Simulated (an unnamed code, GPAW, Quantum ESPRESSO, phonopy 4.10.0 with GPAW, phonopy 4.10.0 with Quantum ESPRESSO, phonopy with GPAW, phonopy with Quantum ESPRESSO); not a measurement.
# TlBr (Pm-3m): converging finite-displacement phonons

Which setting is enough for the force constants of TlBr (Pm-3m)?

Main program and level: Quantum ESPRESSO 7.5; DFT PBE, scalar-relativistic, plane waves, JTH PAW pseudopotentials (first level).

## 1. The starting structure

The structure is cubic, space group Pm-3m (No. 221). Conventional cell: a = 3.980 Å, b = 3.980 Å, c = 3.980 Å, α = 90.00°, β = 90.00°, γ = 90.00°. Nearest to Tl lie 8 Br at 3.45 Å. Nearest to Br lie 8 Tl at 3.45 Å. Farther neighbours and most contacts between anions are not listed.

## 2. A first look

A cheap run with smearing and empty bands tells whether the crystal has a gap, which sets the smearing width and the k meshes later on.

This step: DFT PBE, scalar-relativistic, plane waves, PAW; PAW set soft_1 (unnamed code).

Contents of input.yaml:

```yaml
crystal:
  lattice:
    - [3.98, 0.0, 0.0]
    - [0.0, 3.98, 0.0]
    - [0.0, 0.0, 3.98]
  atoms:
    - { symbol: Tl, position: [0.0, 0.0, 0.0] }
    - { symbol: Br, position: [0.5, 0.5, 0.5] }
kpoints:
  mp_grid: { grid: [4, 4, 4] }
hamiltonian:
  xc: pbe
  pseudopotentials: { kind: paw, paw: { folder: soft_1 } }
scf:
  occupations: { method: gaussian, width: 0.1 }
output:
  forces: true
  stress: true
  eigenvalues: true
```

Command:

```bash
> dft run input.yaml --threads 2 --pin off --max-ram 5120MiB --backend cpu --events-out ev --progress --plain --runs-dir out
```

Numbers of over 12 decimals in the logs are rounded to 6 here.

The log of the run:

```text
Engine: dft, aarch64-unknown-linux-gnu
Pseudopotentials: kind: paw
Pseudopotential: Tl, paw, valence charge 13, recommended cutoff 420 eV (normal), soft_1/Tl.paw
Pseudopotential: Br, paw, valence charge 7, recommended cutoff 420 eV (normal), soft_1/Br.paw
Functional definition: PBE
  parameter kappa = 0.804
  parameter beta = 0.066725
  exchange = pbe_x(kappa = kappa, mu = beta*pi^2/3)
  correlation = pbe_c(beta = beta)
Crystal: 2 atoms, lattice volume = 63.045 Å³
Basis set: ecut = 420 eV, 1237 PW (Γ), exchange–correlation on 54×54×54 points (8 copies of the dense FFT grid, shifted against one another)
Bands: 14, of which v1, the nominal top of the filled ones, is band 10 counted from 1 (9 counted from 0)
Symmetry: 48 space group operations
Space group: Pm-3m (ITA 221), of the structure as read, at distance tolerance 4.0e-5 Å
k-points: 10 of 64
[...]
E_aug_tail   = -0.000044  (compensation charges beyond the density's cutoff)
  E_ewald      = -1382.950630
  E_smearing   = -0.000000  (= −TS)
  E_closure    = -0.000000  (closes the sum)
  Σ components = -14231.168025   (vs F -14231.168025, Δ=0.00e0)
--- Forces (eV/Å), atoms counted from 1 ---
  atom   1  Tl     0.00000000     0.00000000     0.00000000
  atom   2  Br     0.00000000    -0.00000000    -0.00000000
  max |Σ_I F_I| component: 4.80e-30 eV/Å
--- Stress (GPa, compression-positive) ---
        1.355227       0.000000       0.000000
        0.000000       1.355227       0.000000
        0.000000       0.000000       1.355227
  P = ⅓ Tr σ = 1.3552 GPa (13.552 kbar)
--- Band table (eV; the first three rows and the last of 10) ---
  k-point 0: bands = [... 6 lower, 0.5985, 3.9570, 3.9570, 3.9570, 12.2652, 12.2652, 12.4815, 12.4815]
  k-point 1: bands = [... 6 lower, 0.1454, 4.1931, 4.1931, 4.3374, 9.3343, 11.7400, 11.7400, 12.6413]
  k-point 2: bands = [... 6 lower, -0.2869, 4.4580, 4.4580, 5.2568, 7.1121, 11.0190, 11.0190, 13.2640]
  k-point 9: bands = [... 6 lower, 2.4911, 3.3394, 3.3394, 3.3394, 7.3946, 7.3946, 7.3946, 18.0671]
[key lines of the parts left out:]
SCF converged after 7 iterations
Free energy (F): -14231.168025 eV
Fermi energy:    6.184440 eV
```

Elapsed: 0.91 s, on 2 threads of Arm Neoverse V2, shared host; peak memory 0.27 GiB; 1.2 s of CPU time.

Worked out from the results:

- pressure: 1.355 GPa
- gap on the k-mesh: 1.855 eV
- volume per atom: 31.52 Å³

A gap of 1.9 eV opens on this mesh, so the crystal is taken as an insulator; the start stands at 1.4 GPa.

## 3. The level's own cell, Quantum ESPRESSO PBE

A level has its own equilibrium cell, which is sought here; levels that aren't relaxed below take the first one's cell. Plane waves with JTH PAW potentials: the basis doesn't move with the atoms and converges with the cutoff.

This step: DFT PBE, scalar-relativistic, plane waves, JTH PAW pseudopotentials (Quantum ESPRESSO 7.5).

Contents of relax.py:

```python
import os
import numpy as np
from ase.io import read, write
from ase.calculators.espresso import Espresso, EspressoProfile
from ase.constraints import FixSymmetry
from ase.optimize import BFGS
from ase.filters import FrechetCellFilter

def calculator(label):
    return Espresso(profile=EspressoProfile(command='mpirun -n 2 pw.x -nk 2', pseudo_dir=os.path.abspath('pseudo')), directory=label,
                    pseudopotentials={'Tl': 'Tl.upf', 'Br': 'Br.upf'}, kpts=(6, 6, 6),
                    input_data=dict(ecutwfc=54.0, ecutrho=270.0, occupations='smearing', smearing='gaussian', degauss=0.002, conv_thr=1e-10,
                                    mixing_beta=0.7, electron_maxstep=200, tprnfor=True, tstress=True))

atoms = read('POSCAR')
atoms.set_constraint(FixSymmetry(atoms, symprec=1e-3))
atoms.calc = calculator('relax')
opt = BFGS(FrechetCellFilter(atoms), trajectory='relax.traj')
if not opt.run(fmax=0.002, steps=80):
    raise RuntimeError('relaxation not converged')
print('cell', atoms.cell.cellpar().round(4), 'volume per atom', round(atoms.get_volume() / len(atoms), 4))
```

Contents of POSCAR:

```
Tl Br
 1.0000000000000000
     3.9800000000000000    0.0000000000000000    0.0000000000000000
     0.0000000000000000    3.9800000000000000    0.0000000000000000
     0.0000000000000000    0.0000000000000000    3.9800000000000000
 Tl  Br 
   1   1
Direct
  0.0000000000000000  0.0000000000000000  0.0000000000000000
  0.4999999999999999  0.4999999999999999  0.4999999999999999
```

Command:

```bash
> python relax.py
```

The log of the run:

```text
[clock times left out]
Step          Energy          fmax
BFGS:    0   -14167.241401        0.193076
BFGS:    1   -14167.243449        0.174230
BFGS:    2   -14167.253400        0.002325
BFGS:    3   -14167.253418        0.000121
cell [ 4.0373  4.0373  4.0373 90.     90.     90.    ] volume per atom 32.9043
```

Step by step:

| step | energy less that of the first step (eV) | volume (Å³) |
| --- | --- | --- |
| 1 | 0.0000 | 63.04 |
| 2 | -0.0020 | 63.31 |
| 3 | -0.0120 | 65.77 |
| 4 | -0.0120 | 65.81 |

| conventional cell, symmetrised | before | after | change |
| --- | --- | --- | --- |
| a (Å) | 3.980 | 4.037 | +1.4 % |
| b (Å) | 3.980 | 4.037 | +1.4 % |
| c (Å) | 3.980 | 4.037 | +1.4 % |
| volume (Å³/atom) | 31.52 | 32.90 | +4.4 % |

Final coordinates:

```cif
data_structure
_symmetry_space_group_name_H-M 'P 1'
_symmetry_Int_Tables_number 1
_cell_length_a 4.0373
_cell_length_b 4.0373
_cell_length_c 4.0373
_cell_angle_alpha 90.000
_cell_angle_beta 90.000
_cell_angle_gamma 90.000
_cell_volume 65.81
loop_
_atom_site_label
_atom_site_type_symbol
_atom_site_fract_x
_atom_site_fract_y
_atom_site_fract_z
_atom_site_occupancy
Tl1 Tl 0.00000 0.00000 0.00000 1
Br2 Br 0.50000 0.50000 0.50000 1
```

Worked out from the results:

```yaml
volume_per_atom: 32.90 Å³
```

The cutoff is raised for this step, since the stress converges more slowly than the forces and a low one would shrink the cell.

## 4. Displaced cells, Quantum ESPRESSO PBE (own cell)

At the zone centre all cells move alike, so single atoms of the unit cell are moved, by 0.02 Å along the few directions that symmetry leaves unlike. A plane-wave run of another program serves as the yardstick of the series.

Contents of forces.py:

```python
import os
import numpy as np
from ase.io import read, write
from ase.calculators.espresso import Espresso, EspressoProfile
from glob import glob

def calculator(label):
    return Espresso(profile=EspressoProfile(command='mpirun -n 2 pw.x -nk 2', pseudo_dir=os.path.abspath('pseudo')), directory=label,
                    pseudopotentials={'Tl': 'Tl.upf', 'Br': 'Br.upf'}, kpts=(6, 6, 6),
                    input_data=dict(ecutwfc=40.0, ecutrho=200.0, occupations='smearing', smearing='gaussian', degauss=0.002, conv_thr=1e-10,
                                    mixing_beta=0.7, electron_maxstep=200, tprnfor=True, tstress=False))

forces = []
for name in sorted(glob('POSCAR-*')):
    atoms = read(name, format='vasp')
    atoms.calc = calculator(name.replace('POSCAR', 'disp'))
    forces.append(atoms.get_forces())
    print(name, 'energy', round(atoms.get_potential_energy(), 6), 'eV  largest force', round(float(abs(forces[-1]).max()), 5), 'eV/A', flush=True)
np.save('forces.npy', np.array(forces))
```

Contents of POSCAR:

```
Tl Br
 1.0000000000000000
     4.0373289000000012    0.0000000000000000    0.0000000000000000
     0.0000000000000000    4.0373289000000012    0.0000000000000000
     0.0000000000000000    0.0000000000000000    4.0373289000000012
 Tl  Br 
   1   1
Direct
  0.0000000000000000  0.0000000000000000  0.0000000000000000
  0.5000000000000000  0.5000000000000000  0.5000000000000000
```

Contents of displace.py:

```python
import phonopy
from phonopy.interface.calculator import read_crystal_structure, write_supercells_with_displacements

cell, info = read_crystal_structure('POSCAR', interface_mode='vasp')
ph = phonopy.Phonopy(cell, supercell_matrix=[1, 1, 1], primitive_matrix='P')
ph.generate_displacements(distance=0.02)
write_supercells_with_displacements('vasp', ph.supercell, ph.supercells_with_displacements)
ph.save('phonopy_disp.yaml')
print(len(ph.supercells_with_displacements), 'displaced supercells of', len(ph.supercell), 'atoms')
```

Command:

```bash
> python displace.py
> python forces.py
```

The log of the run:

```text
POSCAR-001 energy -14167.230773 eV  largest force 0.00189 eV/A
POSCAR-002 energy -14167.230789 eV  largest force 0.00124 eV/A
```

The largest force components lie between 0.0012 and 0.0019 eV/Å; forces this small want a tight SCF. Moving one of two atoms equals moving the other the opposite way, so to first order the two forces should match; they don't, which points to a grid ripple or an electronic state that jumps, and the modes from them can't be trusted.

## 5. Force constants by phonopy, Quantum ESPRESSO PBE (own cell)

Forces over shifts give the constants, symmetry fills in the rest, and the drift of the forces is removed so that the acoustic modes vanish at Γ.

Contents of phonons.py:

```python
import numpy as np
import phonopy

ph = phonopy.load('phonopy_disp.yaml', produce_fc=False, is_nac=False)
f = np.load('forces.npy')
ph.forces = f - f.mean(axis=1, keepdims=True)
ph.produce_force_constants()
ph.symmetrize_force_constants()
ph.run_qpoints([[0, 0, 0]])
print('THz', np.round(ph.qpoints.frequencies[0], 3))
ph.set_irreps([0, 0, 0], degeneracy_tolerance=0.05)
ph.show_irreps()
```

Command:

```bash
> python phonons.py
```

The log of the run:

```text
THz [-0.    -0.    -0.     0.577  0.577  0.577]

-------------------------------
  Irreducible representations
-------------------------------
q-point: [0. 0. 0.]
Point group: m-3m
Point group at q-point: m-3m

Original rotation matrices:

     1         2         3         4         5         6
 --------  --------  --------  --------  --------  --------
  1  0  0  -1  0  0   0 -1  0   0  1  0  -1  0  0   1  0  0
  0  1  0   0 -1  0   1  0  0  -1  0  0   0 -1  0   0  1  0
  0  0  1   0  0 -1   0  0  1   0  0 -1   0  0  1   0  0 -1

     7         8         9        10        11        12
 --------  --------  --------  --------  --------  --------
  0  1  0   0 -1  0   1  0  0  -1  0  0   0 -1  0   0  1  0
 -1  0  0   1  0  0   0 -1  0   0  1  0  -1  0  0   1  0  0
  0  0  1   0  0 -1   0  0 -1   0  0  1   0  0 -1   0  0  1

    13        14        15        16        17        18
 --------  --------  --------  --------  --------  --------
 -1  0  0   1  0  0   0  1  0   0 -1  0   0  0  1   0  0 -1
  0  1  0   0 -1  0   1  0  0  -1  0  0   1  0  0  -1  0  0
  0  0 -1   0  0  1   0  0 -1   0  0  1   0  1  0   0 -1  0

    19        20        21        22        23        24
 --------  --------  --------  --------  --------  --------
  0  0  1   0  0 -1   0  0  1   0  0 -1   0  0  1   0  0 -1
  0 -1  0   0  1  0  -1  0  0   1  0  0   0  1  0   0 -1  0
  1  0  0  -1  0  0   0 -1  0   0  1  0  -1  0  0   1  0  0

    25        26        27        28        29        30
 --------  --------  --------  --------  --------  --------
  0  0 -1   0  0  1   0  0 -1   0  0  1   0  0 -1   0  0  1
  1  0  0  -1  0  0   0 -1  0   0  1  0  -1  0  0   1  0  0
  0 -1  0   0  1  0  -1  0  0   1  0  0   0  1  0   0 -1  0

    31        32        33        34        35        36
 --------  --------  --------  --------  --------  --------
  0  0 -1   0  0  1   0  1  0   0 -1  0   1  0  0  -1  0  0
[...]
37        38        39        40        41        42
 --------  --------  --------  --------  --------  --------
[...]
43        44        45        46        47        48
 --------  --------  --------  --------  --------  --------
[...]
Transformation matrix:

 1.000  0.000  0.000
 0.000  1.000  0.000
 0.000  0.000  1.000

Rotation matrices after transformation matrix:

     E         i        C4        S4       C4^2       sgh
 --------  --------  --------  --------  --------  --------
[...]
C4        S4       C4^2       sgh       C2        sgd
 --------  --------  --------  --------  --------  --------
[...]
C4^2       sgh       C2        sgd       C3        S6
 --------  --------  --------  --------  --------  --------
[...]
C2        sgd       C3        S6        C4        S4
 --------  --------  --------  --------  --------  --------
[...]
C3        S6        C2        sgd       C3        S6
 --------  --------  --------  --------  --------  --------
[...]
C4        S4        C3        S6        C4        S4
 --------  --------  --------  --------  --------  --------
[...]
0  1  0   0 -1  0   0  0  1   0  0 -1   0  0  1   0  0 -1
  1  0  0  -1  0  0   1  0  0  -1  0  0   0 -1  0   0  1  0

    C3        S6        C2        sgd       C3        S6
 --------  --------  --------  --------  --------  --------
  0 -1  0   0  1  0  -1  0  0   1  0  0   0 -1  0   0  1  0
  0  0  1   0  0 -1   0  0  1   0  0 -1   0  0 -1   0  0  1
 -1  0  0   1  0  0   0  1  0   0 -1  0   1  0  0  -1  0  0

    C2        sgd       C3        S6        C4        S4
 --------  --------  --------  --------  --------  --------
 -1  0  0   1  0  0   0  1  0   0 -1  0   1  0  0  -1  0  0
  0  0 -1   0  0  1   0  0 -1   0  0  1   0  0 -1   0  0  1
  0 -1  0   0  1  0  -1  0  0   1  0  0   0  1  0   0 -1  0

Character table:

  1 (  -0.000): T1u
    ( 3,   0.0) ( 3, 180.0) ( 1,   0.0) ( 1, 180.0) ( 1, 180.0) ( 1,   0.0)
    ( 1,   0.0) ( 1, 180.0) ( 1, 180.0) ( 1,   0.0) ( 1, 180.0) ( 1,   0.0)
    ( 1, 180.0) ( 1,   0.0) ( 1, 180.0) ( 1,   0.0) ( 0,   0.0) ( 0,   0.0)
    ( 1, 180.0) ( 1,   0.0) ( 0,   0.0) ( 0,   0.0) ( 1,   0.0) ( 1, 180.0)
    ( 0,   0.0) ( 0,   0.0) ( 1, 180.0) ( 1,   0.0) ( 0,   0.0) ( 0,   0.0)
    ( 1,   0.0) ( 1, 180.0) ( 0,   0.0) ( 0,   0.0) ( 1,   0.0) ( 1, 180.0)
    ( 0,   0.0) ( 0,   0.0) ( 1, 180.0) ( 1,   0.0) ( 0,   0.0) ( 0,   0.0)
    ( 1, 180.0) ( 1,   0.0) ( 0,   0.0) ( 0,   0.0) ( 1,   0.0) ( 1, 180.0)

  4 (   0.577): T1u
    ( 3,   0.0) ( 3, 180.0) ( 1,   0.0) ( 1, 180.0) ( 1, 180.0) ( 1,   0.0)
    ( 1,   0.0) ( 1, 180.0) ( 1, 180.0) ( 1,   0.0) ( 1, 180.0) ( 1,   0.0)
    ( 1, 180.0) ( 1,   0.0) ( 1, 180.0) ( 1,   0.0) ( 0,   0.0) ( 0,   0.0)
    ( 1, 180.0) ( 1,   0.0) ( 0,   0.0) ( 0,   0.0) ( 1,   0.0) ( 1, 180.0)
    ( 0,   0.0) ( 0,   0.0) ( 1, 180.0) ( 1,   0.0) ( 0,   0.0) ( 0,   0.0)
    ( 1,   0.0) ( 1, 180.0) ( 0,   0.0) ( 0,   0.0) ( 1,   0.0) ( 1, 180.0)
    ( 0,   0.0) ( 0,   0.0) ( 1, 180.0) ( 1,   0.0) ( 0,   0.0) ( 0,   0.0)
    ( 1, 180.0) ( 1,   0.0) ( 0,   0.0) ( 0,   0.0) ( 1,   0.0) ( 1, 180.0)
```

Worked out from the results:

```yaml
highest_optical_zone_centre_mode_no_lo_to_term: 19.23 cm⁻¹
lowest_optical_zone_centre_mode: 19.23 cm⁻¹
```

No LO-TO term; unit eigenvectors of the mass-weighted matrix. The modes at Γ (shares of kinetic energy by element, %):

| mode | frequency (cm⁻¹) | symmetry | Tl % | Br % |
| --- | --- | --- | --- | --- |
| 1 | 0.0 | T1u | 72 | 28 |
| 2 | 0.0 | T1u | 72 | 28 |
| 3 | 0.0 | T1u | 72 | 28 |
| 4 | 19.2 | T1u | 28 | 72 |
| 5 | 19.2 | T1u | 28 | 72 |
| 6 | 19.2 | T1u | 28 | 72 |

Displacements in mode 5 (19.2 cm⁻¹), the largest set to 1:
```
Tl1  0.00  0.00 -0.39
Br2  0.00  0.00  1.00
```

The lowest optical mode at Γ lies at 19 cm⁻¹.

## 6. Forces on displaced atoms, k mesh 8×8×8

Forces are sums over the zone, so the k mesh is scanned at a fixed cell. Plane waves don't move with the atoms and converge with the cutoff; the PAW setups add fixed atomic parts.

This step: DFT PBE, scalar-relativistic, plane waves, GPAW PAW setups (GPAW 26.7.0).

Contents of forces.py:

```python
import os
import numpy as np
from ase.io import read, write
from gpaw import GPAW, PW, FermiDirac
from glob import glob
from ase.parallel import parprint, world

def calculator(label):
    return GPAW(mode=PW(500), xc='PBE', kpts={'size': (8, 8, 8), 'gamma': True}, occupations=FermiDirac(0.01),
                convergence={'forces': 1e-4, 'density': 1e-7}, maxiter=200, txt=label + '.txt')

forces = []
for name in sorted(glob('POSCAR-*')):
    atoms = read(name, format='vasp')
    atoms.calc = calculator(name.replace('POSCAR', 'disp'))
    forces.append(atoms.get_forces())
    parprint(name, 'energy', round(atoms.get_potential_energy(), 6), 'eV  largest force', round(float(abs(forces[-1]).max()), 5), 'eV/A', flush=True)
if world.rank == 0:
    np.save('forces.npy', np.array(forces))
```

POSCAR is that of step 4.

displace.py is that of step 4.

Command:

```bash
> python displace.py
> mpirun -n 2 gpaw python forces.py
```

The log of the run:

```text
POSCAR-001 energy -5.765872 eV  largest force 0.00167 eV/A
POSCAR-002 energy -5.765872 eV  largest force 0.00167 eV/A
```

The largest force component is 0.0017 eV/Å; forces this small want a tight SCF.

## 7. From forces to phonons, k mesh 8×8×8

phonons.py is that of step 5.

Command:

```bash
> python phonons.py
```

The log of the run:

```text
THz [-0.     0.     0.     0.594  0.594  0.594]

-------------------------------
  Irreducible representations
-------------------------------
q-point: [0. 0. 0.]
Point group: m-3m
Point group at q-point: m-3m

Original rotation matrices:

     1         2         3         4         5         6
 --------  --------  --------  --------  --------  --------
  1  0  0  -1  0  0   0 -1  0   0  1  0  -1  0  0   1  0  0
  0  1  0   0 -1  0   1  0  0  -1  0  0   0 -1  0   0  1  0
  0  0  1   0  0 -1   0  0  1   0  0 -1   0  0  1   0  0 -1

     7         8         9        10        11        12
 --------  --------  --------  --------  --------  --------
[...]
13        14        15        16        17        18
 --------  --------  --------  --------  --------  --------
[...]
37        38        39        40        41        42
[...]
43        44        45        46        47        48
[...]
Transformation matrix:

 1.000  0.000  0.000
 0.000  1.000  0.000
 0.000  0.000  1.000

[...]
C4        S4       C4^2       sgh       C2        sgd
[...]
C4^2       sgh       C2        sgd       C3        S6
[...]
C2        sgd       C3        S6        C4        S4
[...]
C3        S6        C2        sgd       C3        S6
[...]
C4        S4        C3        S6        C4        S4
[...]
C3        S6        C2        sgd       C3        S6
 --------  --------  --------  --------  --------  --------
[...]
C2        sgd       C3        S6        C4        S4
 --------  --------  --------  --------  --------  --------
[...]
0  0 -1   0  0  1   0  0 -1   0  0  1   0  0 -1   0  0  1
  0 -1  0   0  1  0  -1  0  0   1  0  0   0  1  0   0 -1  0

Character table:

  1 (  -0.000): T1u
    ( 3,   0.0) ( 3, 180.0) ( 1,   0.0) ( 1, 180.0) ( 1, 180.0) ( 1,   0.0)
    ( 1,   0.0) ( 1, 180.0) ( 1, 180.0) ( 1,   0.0) ( 1, 180.0) ( 1,   0.0)
    ( 1, 180.0) ( 1,   0.0) ( 1, 180.0) ( 1,   0.0) ( 0,   0.0) ( 0,   0.0)
[...]
4 (   0.594): T1u
[...]
( 0,   0.0) ( 0,   0.0) ( 1, 180.0) ( 1,   0.0) ( 0,   0.0) ( 0,   0.0)
    ( 1, 180.0) ( 1,   0.0) ( 0,   0.0) ( 0,   0.0) ( 1,   0.0) ( 1, 180.0)
```

The highest optical mode goes from 19.2 cm⁻¹ in the first run to 19.8 cm⁻¹ in the same cell.

## 8. Side by side: Quantum ESPRESSO PBE JTH PAW 40 (own cell) and GPAW PBE 500, k 8x8x8

Modes are matched by rank at each shared wavevector, so modes of unlike symmetry can be paired where their order differs.

Numbers from this step:

- root-mean-square difference: 0.58 cm⁻¹
- largest difference: 0.58 cm⁻¹

Mode numbers are those of the first run; the acoustic modes at Γ are left out. Frequencies side by side, by row:

| q (reciprocal lattice) | mode | Quantum ESPRESSO PBE JTH PAW 40 (own cell) (cm⁻¹) | GPAW PBE 500, k 8x8x8 (cm⁻¹) |
| --- | --- | --- | --- |
| 0 0 0 | 4 | 19.23 | 19.81 |
| 0 0 0 | 5 | 19.23 | 19.81 |
| 0 0 0 | 6 | 19.23 | 19.81 |

The largest difference on the solved modes is 0.58 cm⁻¹, 3.0 % of the first level's highest frequency.

## 9. Forces on displaced atoms, k mesh 2×2×2

Changes to forces.py since step 6:

```diff
@@ -8,3 +8,3 @@
 def calculator(label):
-    return GPAW(mode=PW(500), xc='PBE', kpts={'size': (8, 8, 8), 'gamma': True}, occupations=FermiDirac(0.01),
+    return GPAW(mode=PW(500), xc='PBE', kpts={'size': (2, 2, 2), 'gamma': True}, occupations=FermiDirac(0.01),
                 convergence={'forces': 1e-4, 'density': 1e-7}, maxiter=200, txt=label + '.txt')
```

POSCAR is that of step 6.

displace.py is that of step 6.

Command:

```bash
> python displace.py
> mpirun -n 2 gpaw python forces.py
```

The log of the run:

```text
POSCAR-001 energy -5.325495 eV  largest force 0.02704 eV/A
POSCAR-002 energy -5.325495 eV  largest force 0.02698 eV/A
```

The largest force component is 0.027 eV/Å.

(Continued in part 2 of 2.)

[Host names and launcher messages were left out of these logs when they were recorded.]

[Logs are printed without paths, hosts, clocks, repeated set-up lines and the standing remarks that a program may print on its own settings, such as how far it seeks lower states.]

[Hosts, paths, dates, database ids (printed as entryN), source tags and the programs' standing remarks are cut or masked in the printed files.]
